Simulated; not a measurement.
**TaC (Fm-3m): relaxing the cell for a phonon run**

Aim: bring TaC (Fm-3m) to small forces and stress, as phonons need.

Program: an electronic-structure code. Level of theory: DFT PBEsol, scalar-relativistic, plane waves, PAW; PAW set soft_1. Results are calculated unless marked as measured.

The database entry behind the starting cell differs from later determinations by our own check (0.1 to 0.3 % short, probably kX units), so it need not match the best structure at ambient conditions.

## (1) The structure

The structure is cubic, space group Fm-3m (No. 225). Conventional cell: a = 4.446 Å, b = 4.446 Å, c = 4.446 Å, α = 90.00°, β = 90.00°, γ = 90.00°. Nearest to Ta lie 6 C at 2.22 Å. Nearest to C lie 6 Ta at 2.22 Å. Farther neighbours are not listed.

As a file:

```cif
data_structure
_symmetry_space_group_name_H-M 'Fm-3m'
_symmetry_Int_Tables_number 225
_cell_length_a 4.4460
_cell_length_b 4.4460
_cell_length_c 4.4460
_cell_angle_alpha 90.000
_cell_angle_beta 90.000
_cell_angle_gamma 90.000
_cell_volume 87.88
loop_
_atom_site_label
_atom_site_type_symbol
_atom_site_symmetry_multiplicity
_atom_site_Wyckoff_symbol
_atom_site_fract_x
_atom_site_fract_y
_atom_site_fract_z
_atom_site_occupancy
Ta1 Ta 4 a 0.00000 0.00000 0.00000 1
C1 C 4 b 0.50000 0.00000 0.00000 1
```

## (2) Probe on a coarse mesh

First a cheap look: the gap decides the mesh and the occupations, the pressure tells how far the cell has to move.

File input.yaml:

```yaml
crystal:
  lattice:
    - [0.0, 2.223, 2.223]
    - [2.223, 0.0, 2.223]
    - [2.223, 2.223, 0.0]
  atoms:
    - { symbol: Ta, position: [0.0, 0.0, 0.0] }
    - { symbol: C, position: [0.5, 0.5, 0.5] }
kpoints:
  mp_grid: { grid: [8, 8, 8] }
hamiltonian:
  xc: pbesol
  pseudopotentials: { kind: paw, paw: { folder: soft_1 }, xc_functional: pbe }
scf:
  occupations: { method: gaussian, width: 0.1 }
output:
  forces: true
  stress: true
  eigenvalues: true
```

Started as:

```
$ dft run input.yaml --threads 4 --pin off --max-ram 10240MiB --backend cpu --events-out ev --progress --plain --runs-dir out
```

Numbers of over 12 decimals in the logs are rounded to 6 here.

What it wrote:

```text
Engine: dft, x86_64-unknown-linux-gnu
Pseudopotentials: kind: paw
Pseudopotential: Ta, paw, valence charge 13, recommended cutoff 420 eV (normal), soft_1/Ta.paw
Pseudopotential: C, paw, valence charge 4, recommended cutoff 420 eV (normal), soft_1/C.paw
Functional definition: PBEsol
  exchange = pbesol_x
  correlation = pbesol_c
Crystal: 2 atoms, lattice volume = 21.971 Å³
[...]
--- Band table (eV; the first three rows and the last of 29) ---
  k-point 0: bands = [... 5 lower, 18.5286, 18.5286, 18.5286, 19.4233, 19.4233, 19.4233, 20.5501, 20.5501]
  k-point 1: bands = [... 5 lower, 16.9041, 17.4173, 17.4173, 19.2044, 19.2044, 20.1943, 22.7548, 22.7548]
  k-point 2: bands = [... 5 lower, 14.6421, 15.7727, 15.7727, 20.3129, 20.3129, 20.9149, 25.7241, 25.7241]
  k-point 28: bands = [... 5 lower, 14.5731, 14.8849, 14.8849, 21.5190, 21.5190, 24.0557, 24.8972, 26.3859]
[key lines of the parts left out:]
SCF converged after 7 iterations
Free energy (F): -10055.456467 eV
Fermi energy:    20.091141 eV
P = ⅓ Tr σ = -1.4056 GPa (-14.056 kbar)
```

The job ended after 2.3 s (4 threads of Intel Xeon Platinum 8375C at 2.90GHz (Ice Lake), shared host; peak memory 0.53 GiB).

Numbers from this step:

```yaml
pressure: -1.406 GPa
volume_per_atom: 10.99 Å³
gap_on_the_k_mesh: 0 eV
```

The coarse mesh shows no gap and a pressure of -1.4 GPa.

## (3) Bringing the structure to rest

Harmonic phonons are second derivatives at a point where the forces vanish, and they are wanted at zero stress, so atoms and cell are relaxed first.

input.yaml, the sections that differ from step 2:

```yaml
kpoints:
  mp_grid: { grid: [16, 16, 16] }
output:
  forces: true
  stress: true
  eigenvalues: true
  write_density: true
  write_potential: true
  elf: true
  volumetric_format: npy
relax:
  adjacent_minimum: "off"
  f_tol: 0.005
  max_steps: 80
  cell: { stress_tol: 0.05 }
# crystal, hamiltonian, scf: as in step 2
```

What it wrote:

```text
[...]
Crystal: 2 atoms, lattice volume = 21.971 Å³
Basis set: ecut = 420 eV, 411 PW (Γ), exchange–correlation on 48×48×48 points (8 copies of the dense FFT grid, shifted against one another)
Bands: 13, of which v1, the nominal top of the filled ones, is band 9 counted from 1 (8 counted from 0)
Symmetry: 48 space group operations
[...]
k-points: 145 of 4096
[...]
SCF iter   1: F=—  HF=-10056.303344 eV  |F-HF|=—  |Δ(HF+E_count)|=         —  Δρ=1.03e-1  dr2=3.28e0  ethr=3.10e-3  ⟨swp⟩=5.0  Hψ=9002  notcnv=0
[...]
SCF iter   7: F=-10055.463853 eV  HF=-10055.463853 eV  |F-HF|=3.85e-8  |Δ(HF+E_count)|=   1.98e-7  Δρ=1.71e-5  dr2=5.03e-8  ethr=5.88e-10  ⟨swp⟩=9.8  Hψ=11265  notcnv=0
SCF 1 converged in 7 iterations: F = -10055.463853 eV  dr2 = 5.03e-8
[...]
relax step   1: F+E_penalty+E_count = -10055.46385325 eV  Δ(F+E_penalty+E_count) = +0.000e0 eV  max|allowed force component| = 5.391e-30 eV/Å  Δτ_max = 0.0000 Å  P = -1.475 GPa  Ω = 21.971 Å³  (7 SCF iters, dr2 threshold 1.00e-7 eV, accepted)
Crystal: 2 atoms, lattice volume = 21.822 Å³
[...]
iter 1 solved again at ethr=2.72e-6 eV; its pass at ethr=3.10e-3 eV (dr2=4.63e-4 eV) is discarded
[...]
SCF iter   6: F=-10055.464316 eV  HF=-10055.464316 eV  |F-HF|=0.00e0  |Δ(HF+E_count)|=  1.46e-11  Δρ=6.65e-8  dr2=1.21e-12  ethr=1.00e-12  ⟨swp⟩=4.2  Hψ=7741  notcnv=0
SCF 2 converged in 6 iterations: F = -10055.464316 eV  dr2 = 1.21e-12
relax step   2: F+E_penalty+E_count = -10055.46431568 eV  Δ(F+E_penalty+E_count) = -4.624e-4 eV  max|allowed force component| = 2.564e-30 eV/Å  Δτ_max = 0.0000 Å  P = +0.868 GPa  Ω = 21.822 Å³  energy of the carried Pulay correction = +1.751e-4 eV  (6 SCF iters, dr2 threshold 2.00e-7 eV, accepted)
Crystal: 2 atoms, lattice volume = 21.877 Å³
[...]
SCF iter   6: F=-10055.464398 eV  HF=-10055.464398 eV  |F-HF|=3.64e-12  |Δ(HF+E_count)|=  3.64e-12  Δρ=2.21e-8  dr2=1.36e-13  ethr=1.00e-12  ⟨swp⟩=4.0  Hψ=7361  notcnv=0
SCF 3 converged in 6 iterations: F = -10055.464398 eV  dr2 = 1.36e-13
relax step   3: F+E_penalty+E_count = -10055.46439831 eV  Δ(F+E_penalty+E_count) = -8.263e-5 eV  max|allowed force component| = 1.939e-30 eV/Å  Δτ_max = 0.0000 Å  P = -0.005 GPa  Ω = 21.877 Å³  energy of the carried Pulay correction = +1.104e-4 eV  (6 SCF iters, dr2 threshold 2.00e-7 eV, accepted)
[...]
SCF iter   7: F=-10055.464295 eV  HF=-10055.464295 eV  |F-HF|=3.64e-12  |Δ(HF+E_count)|=    0.00e0  Δρ=1.49e-10  dr2=2.89e-18  ethr=1.00e-12  ⟨swp⟩=2.0  Hψ=4775  notcnv=0
SCF 4 converged in 7 iterations: F = -10055.464295 eV  dr2 = 2.89e-18
relax step   4: F+E_penalty+E_count = -10055.46429549 eV  Δ(F+E_penalty+E_count) = +1.028e-4 eV  max|allowed force component| = 2.695e-30 eV/Å  Δτ_max = 0.0000 Å  P = -0.011 GPa  Ω = 21.877 Å³  stress off target by 1.13e-2 GPa  SCF on the basis re-selected at this cell (its energy is not comparable with the rows above)  (7 SCF iters)
basis re-selected at this cell: Δ(F+E_penalty+E_count) = +1.028e-4 eV, ΔP = -0.006 GPa vs the last step (what re-selecting the basis moved, of the pressure what is left beyond the Pulay correction that the steps carried, after the strain that the cell walked since its last selection, with what the two solves' SCF thresholds leave and, on support functions, any second-order correction that the steps lacked; it is no m [...]
SCF converged after 7 iterations
Free energy (F): -10055.464295 eV
[...]
Internal energy: -10055.462720 eV  (E = F + TS)
E sigma→0 (E₀):  -10055.463508 eV
Entropy (-TS):   -0.001576 eV (-0.788 meV/atom)
Fermi energy:    19.951622 eV
[...]
--- Stress (GPa, compression-positive) ---
       -0.011320      -0.000000      -0.000000
       -0.000000      -0.011320      -0.000000
       -0.000000      -0.000000      -0.011320
  P = ⅓ Tr σ = -0.0113 GPa (-0.113 kbar)
--- Band table (eV; the first three rows and the last of 145) ---
  k-point 0: bands = [... 5 lower, 18.6158, 18.6158, 18.6158, 19.5101, 19.5101, 19.5101, 20.6507, 20.6507]
  k-point 1: bands = [... 5 lower, 18.0188, 18.3690, 18.3690, 19.1297, 19.1297, 19.8702, 21.5003, 21.5003]
  k-point 2: bands = [... 5 lower, 16.9850, 17.4988, 17.4988, 19.2950, 19.2950, 20.2880, 22.8624, 22.8624]
  k-point 144: bands = [... 5 lower, 14.6464, 14.9655, 14.9655, 21.6202, 21.6202, 24.1804, 25.0280, 26.5292]
--- Relaxed structure (3 steps of the walk, 3 accepted, 1 SCFs on fresh bases) ---
  F+E_penalty+E_count = -10055.46429549 eV   max|allowed force component| = 2.695e-30 eV/Å   (the final SCF, on the basis selected at the relaxed cell)
  cell:  # Å, volume = 21.8771 Å³
    - [0, 2.219831, 2.219831]
    - [2.219831, 0, 2.219831]
    - [2.219831, 2.219831, 0]
  atoms:
    - { symbol: Ta, position: [0, 0, 0] }
    - { symbol: C, position: [0.5, 0.5, 0.5] }
```

The job ended after 4.1 s (4 threads; peak memory 0.6 GiB).

Relaxation path:

| step | energy less that of the first step (eV) | largest force component (eV/Å) | pressure (GPa) | volume (Å³) |
| --- | --- | --- | --- | --- |
| 1 | 0.0000 | 0.0000 | -1.48 | 21.97 |
| 2 | -0.0005 | 0.0000 | 0.87 | 21.82 |
| 3 | -0.0005 | 0.0000 | -0.01 | 21.88 |
| 4* | -0.0004 | 0.0000 | -0.01 | 21.88 |

Relaxation steps marked * repeat the geometry before them on a plane-wave basis chosen anew for their cell, so energy and pressure can jump there.

Forces are held to the 48 operations that the run works with; a distortion that breaks them can't arise in this run.

| conventional cell, symmetrised | before | after | change |
| --- | --- | --- | --- |
| a (Å) | 4.446 | 4.440 | -0.1 % |
| b (Å) | 4.446 | 4.440 | -0.1 % |
| c (Å) | 4.446 | 4.440 | -0.1 % |
| volume (Å³/atom) | 10.99 | 10.94 | -0.4 % |

Final coordinates:

```cif
data_structure
_symmetry_space_group_name_H-M 'P 1'
_symmetry_Int_Tables_number 1
_cell_length_a 3.1393
_cell_length_b 3.1393
_cell_length_c 3.1393
_cell_angle_alpha 60.000
_cell_angle_beta 60.000
_cell_angle_gamma 60.000
_cell_volume 21.88
loop_
_atom_site_label
_atom_site_type_symbol
_atom_site_fract_x
_atom_site_fract_y
_atom_site_fract_z
_atom_site_occupancy
Ta1 Ta 0.00000 0.00000 0.00000 1
C2 C 0.50000 0.50000 0.50000 1
```

Numbers from this step:

- pressure: -0.01132 GPa
- volume per atom: 10.94 Å³

ELF in the ac plane of the conventional cell at fractional y = 0.000, with atoms of Ta and C within 0.2 Å of it. It is the smooth field of the valence electrons, not physical close to the nuclei.

Ten even steps from '_' (0.10) to '@' (0.76), each cell a mean:
```
==%%##::##@@==::##@@====@@++
@@%%==..**@@@@@@@@%%--::##@@
==--..::++**######**--..::==
====----::..::::::..::----==
@@@@##--..==####**::..**%%@@
**%%@@==--%%%%##@@**::##@@##
__**@@====@@==..####::##@@::
::##@@====@@++==%%##::##@@==
@@@@%%--::##@@@@%%==..**@@@@
####**--..::====--..::++**##
::::..::----======----::..::
##**::..**%%@@@@@@##--..==##
##@@**::##@@##**%%@@==--%%%%
..####::##@@::__**@@====@@==
```
Columns run along a (4.4 Å), rows up along c (4.4 Å), edges of the conventional cell, whose origin can differ from the input's. Atoms in or near the plane, at fractional coordinates: Ta at (0.00, 0.00), Ta at (0.50, 0.50), C at (0.50, 0.00), C at (0.00, 0.50).

Electrostatic potential energy in the ac plane of the conventional cell at fractional y = 0.000, with atoms of Ta and C within 0.2 Å of it. With pseudopotentials it is smooth inside the atoms' cores, unlike the true potential.

Values in eV, 14 rows by 14 columns, each cell a mean:
```
-46 -37 -15   7  14  -4 -33 -40 -21   9  13  -2 -27 -44
-30 -21  -2  12  17  12  -4  -9   4  16  16   6 -12 -27
 -4   2  11  17  18  17  14  13  15  18  18  14   6  -2
 12  14  17  18  17  12   7   6  10  15  18  18  16  13
  6  13  18  17  11  -2 -15 -18  -9   5  15  18  16   9
-27  -9  13  14   2 -21 -37 -41 -30  -9  10  15   4 -21
-46 -27   6  12  -4 -30 -46 -47 -41 -18   6  13  -9 -40
-40 -21   9  13  -2 -27 -44 -46 -37 -15   7  14  -4 -33
 -9   4  16  16   6 -12 -27 -30 -21  -2  12  17  12  -4
 13  15  18  18  14   6  -2  -4   2  11  17  18  17  14
  6  10  15  18  18  16  13  12  14  17  18  17  12   7
-18  -9   5  15  18  16   9   6  13  18  17  11  -2 -15
-41 -30  -9  10  15   4 -21 -27  -9  13  14   2 -21 -37
-47 -41 -18   6  13  -9 -40 -46 -27   6  12  -4 -30 -46
```
Columns run along a (4.4 Å; values clipped at the 3rd and 97th percentile), rows up along c (4.4 Å), edges of the conventional cell, whose origin can differ from the input's. Atoms in or near the plane, at fractional coordinates: Ta at (0.00, 0.00), Ta at (0.50, 0.50), C at (0.50, 0.00), C at (0.00, 0.50).

Valence density in the ac plane of the conventional cell at fractional y = 0.000, with atoms of Ta and C within 0.2 Å of it. It is the smooth field of the valence electrons, not physical close to the nuclei.

Values in e/Å³, 14 rows by 14 columns, each cell a mean:
```
4.3 4.4 2.0 0.6 0.6 1.2 1.6 1.6 1.5 0.9 0.5 1.0 3.4 4.6
3.8 2.6 1.0 0.4 0.5 0.8 1.2 1.3 1.0 0.6 0.4 0.6 1.7 3.4
1.2 0.8 0.4 0.3 0.3 0.5 0.6 0.7 0.6 0.4 0.3 0.3 0.6 1.0
0.6 0.5 0.3 0.3 0.3 0.4 0.6 0.7 0.5 0.3 0.3 0.3 0.4 0.5
0.9 0.7 0.5 0.3 0.4 1.0 2.0 2.3 1.5 0.6 0.3 0.4 0.6 0.9
1.6 1.3 0.7 0.5 0.8 2.6 4.4 4.6 3.7 1.5 0.5 0.6 1.0 1.5
1.6 1.6 0.9 0.6 1.2 3.8 4.3 3.7 4.6 2.3 0.7 0.7 1.3 1.6
1.6 1.5 0.9 0.5 1.0 3.4 4.6 4.3 4.4 2.0 0.6 0.6 1.2 1.6
1.3 1.0 0.6 0.4 0.6 1.7 3.4 3.8 2.6 1.0 0.4 0.5 0.8 1.2
0.7 0.6 0.4 0.3 0.3 0.6 1.0 1.2 0.8 0.4 0.3 0.3 0.5 0.6
0.7 0.5 0.3 0.3 0.3 0.4 0.5 0.6 0.5 0.3 0.3 0.3 0.4 0.6
2.3 1.5 0.6 0.3 0.4 0.6 0.9 0.9 0.7 0.5 0.3 0.4 1.0 2.0
4.6 3.7 1.5 0.5 0.6 1.0 1.5 1.6 1.3 0.7 0.5 0.8 2.6 4.4
3.7 4.6 2.3 0.7 0.7 1.3 1.6 1.6 1.6 0.9 0.6 1.2 3.8 4.3
```
Columns run along a (4.4 Å), rows up along c (4.4 Å), edges of the conventional cell, whose origin can differ from the input's. Atoms in or near the plane, at fractional coordinates: Ta at (0.00, 0.00), Ta at (0.50, 0.50), C at (0.50, 0.00), C at (0.00, 0.50).

In this step the volume went from 10.99 to 10.94 Å³/atom.

## (4) Relaxing to small forces for the phonons

Phonons need a cell at rest on their own settings, so the relaxation is repeated with tight tolerances on forces and stress on the k mesh and occupations of the first response run.

input.yaml, the sections that differ from step 3:

```yaml
crystal:
  lattice:
    - [0.0, 2.2198309109, 2.2198309109]
    - [2.2198309109, 0.0, 2.2198309109]
    - [2.2198309109, 2.2198309109, 0.0]
  atoms:
    - { symbol: Ta, position: [0.0, 0.0, 0.0] }
    - { symbol: C, position: [0.5, 0.5, 0.5] }
scf:
  occupations: { method: methfessel_paxton, width: 0.2 }
relax:
  adjacent_minimum: "off"
  f_tol: 0.001
  max_steps: 60
  cell: { stress_tol: 0.01 }
# kpoints, hamiltonian, output: as in step 3
```

What it wrote:

```text
[...]
Crystal: 2 atoms, lattice volume = 21.877 Å³
Basis set: ecut = 420 eV, 411 PW (Γ), exchange–correlation on 48×48×48 points (8 copies of the dense FFT grid, shifted against one another)
Bands: 13, of which v1, the nominal top of the filled ones, is band 9 counted from 1 (8 counted from 0)
[... 1 set-up line as in the run before ...]
[...]
k-points: 145 of 4096
[...]
k-point 144: bands = [... 5 lower, 14.6482, 14.9674, 14.9674, 21.6224, 21.6224, 24.1827, 25.0306, 26.5322]
--- Relaxed structure (3 steps of the walk, 3 accepted, 1 SCFs on fresh bases) ---
[...]
cell:  # Å, volume = 21.8750 Å³
    - [0.0, 2.219761, 2.219761]
    - [2.219761, 0, 2.219761]
    - [2.219761, 2.219761, 0]
  atoms:
    - { symbol: Ta, position: [0, 0, 0] }
    - { symbol: C, position: [0.500000, 0.500000, 0.500000] }
[key lines of the parts left out:]
SCF converged after 3 iterations
Free energy (F): -10055.462641 eV
Fermi energy:    19.955785 eV
P = ⅓ Tr σ = 0.0001 GPa (0.001 kbar)
```

The job ended after 4.1 s (4 threads; peak memory 0.61 GiB).

Little changed from the start: no atom moved by 0.005 Å and no cell edge by 0.1 %.

Numbers from this step:

```yaml
pressure: 1.32e-4 GPa
```

Electrostatic potential energy in the ac plane of the conventional cell at fractional y = 0.000, with atoms of Ta and C within 0.2 Å of it. With pseudopotentials it is smooth inside the atoms' cores, unlike the true potential.

Values in eV, 14 rows by 14 columns, each cell a mean:
```
-46 -37 -15   7  14  -4 -33 -40 -21   9  13  -2 -27 -44
-30 -21  -2  12  17  12  -4  -9   4  16  16   6 -12 -27
 -4   2  11  17  18  17  14  13  15  18  18  14   6  -2
 12  14  17  18  17  12   7   6  10  15  18  18  16  13
  6  13  18  17  11  -2 -15 -18  -9   5  15  18  16   9
-27  -9  13  14   2 -21 -37 -41 -30  -9  10  15   4 -21
-46 -27   6  12  -4 -30 -46 -47 -41 -18   6  13  -9 -40
-40 -21   9  13  -2 -27 -44 -46 -37 -15   7  14  -4 -33
 -9   4  16  16   6 -12 -27 -30 -21  -2  12  17  12  -4
 13  15  18  18  14   6  -2  -4   2  11  17  18  17  14
  6  10  15  18  18  16  13  12  14  17  18  17  12   7
-18  -9   5  15  18  16   9   6  13  18  17  11  -2 -15
-41 -30  -9  10  15   4 -21 -27  -9  13  14   2 -21 -37
-47 -41 -18   6  13  -9 -40 -46 -27   6  12  -4 -30 -46
```
Columns run along a (4.4 Å; values clipped at the 3rd and 97th percentile), rows up along c (4.4 Å), edges of the conventional cell, whose origin can differ from the input's. Atoms in or near the plane, at fractional coordinates: Ta at (0.00, 0.00), Ta at (0.50, 0.50), C at (0.50, 0.00), C at (0.00, 0.50).

Valence density in the ac plane of the conventional cell at fractional y = 0.000, with atoms of Ta and C within 0.2 Å of it. It is the smooth field of the valence electrons, not physical close to the nuclei.

Ten even steps from '_' (0.3 e/Å³) to '@' (4.6 e/Å³), each cell a mean:
```
@@@@==____::----::..__..##@@
%%++..____..::::..______--##
::..__________..__________..
____________________________
....______..====::________..
--::..__..++@@@@%%::____..::
----..__::%%@@##@@==__..::--
--::..__..##@@@@@@==____::--
::..______--##%%++..____..::
..__________..::..__________
____________________________
==::________......______..==
@@%%::____..::--::..__..++@@
##@@==__..::------..__::%%@@
```
Columns run along a (4.4 Å), rows up along c (4.4 Å), edges of the conventional cell, whose origin can differ from the input's. Atoms in or near the plane, at fractional coordinates: Ta at (0.00, 0.00), Ta at (0.50, 0.50), C at (0.50, 0.00), C at (0.00, 0.50).

ELF in the ac plane of the conventional cell at fractional y = 0.000, with atoms of Ta and C within 0.2 Å of it. It is the smooth field of the valence electrons, not physical close to the nuclei.

Ten even steps from '0' (0.10) to '9' (0.76), each cell a mean:
```
48727942794495
98416999983279
43125677763124
44332122212334
99731477621689
68943887962797
06944941772792
27944954872794
99832799841699
77631244312567
22123344433212
76216899973147
79627976894388
17727920694494
```
Columns run along a (4.4 Å), rows up along c (4.4 Å), edges of the conventional cell, whose origin can differ from the input's. Atoms in or near the plane, at fractional coordinates: Ta at (0.00, 0.00), Ta at (0.50, 0.50), C at (0.50, 0.00), C at (0.00, 0.50).

The forces vanish by symmetry and the pressure is 0.000 GPa, within the tolerances set. The cell now holds 10.94 Å³/atom.

## (5) Summary of results

```
space group after relaxation (within 0.01 Å) : Fm-3m
lattice constant a                           : 4.440 Å
lattice constant b                           : 4.440 Å
lattice constant c                           : 4.440 Å
volume per atom                              : 10.9 Å³
```

What this shows: The forces vanish by symmetry and the pressure is 0.000 GPa, within the tolerances set. The cell now holds 10.94 Å³/atom. The relaxation keeps the symmetry of its start, so it says nothing on stability against lower symmetry. The runs are without spin polarisation, although the cell has an odd electron count. Spin-orbit coupling is left out, which can matter for the heavy elements here. The PAW files were made for PBE and serve the other functionals too.

[Logs are printed without paths, hosts, clocks, repeated set-up lines and the standing remarks that a program may print on its own settings, such as how far it seeks lower states.]

[Hosts, paths, dates, database ids (printed as entryN), source tags and the programs' standing remarks are cut or masked in the printed files.]
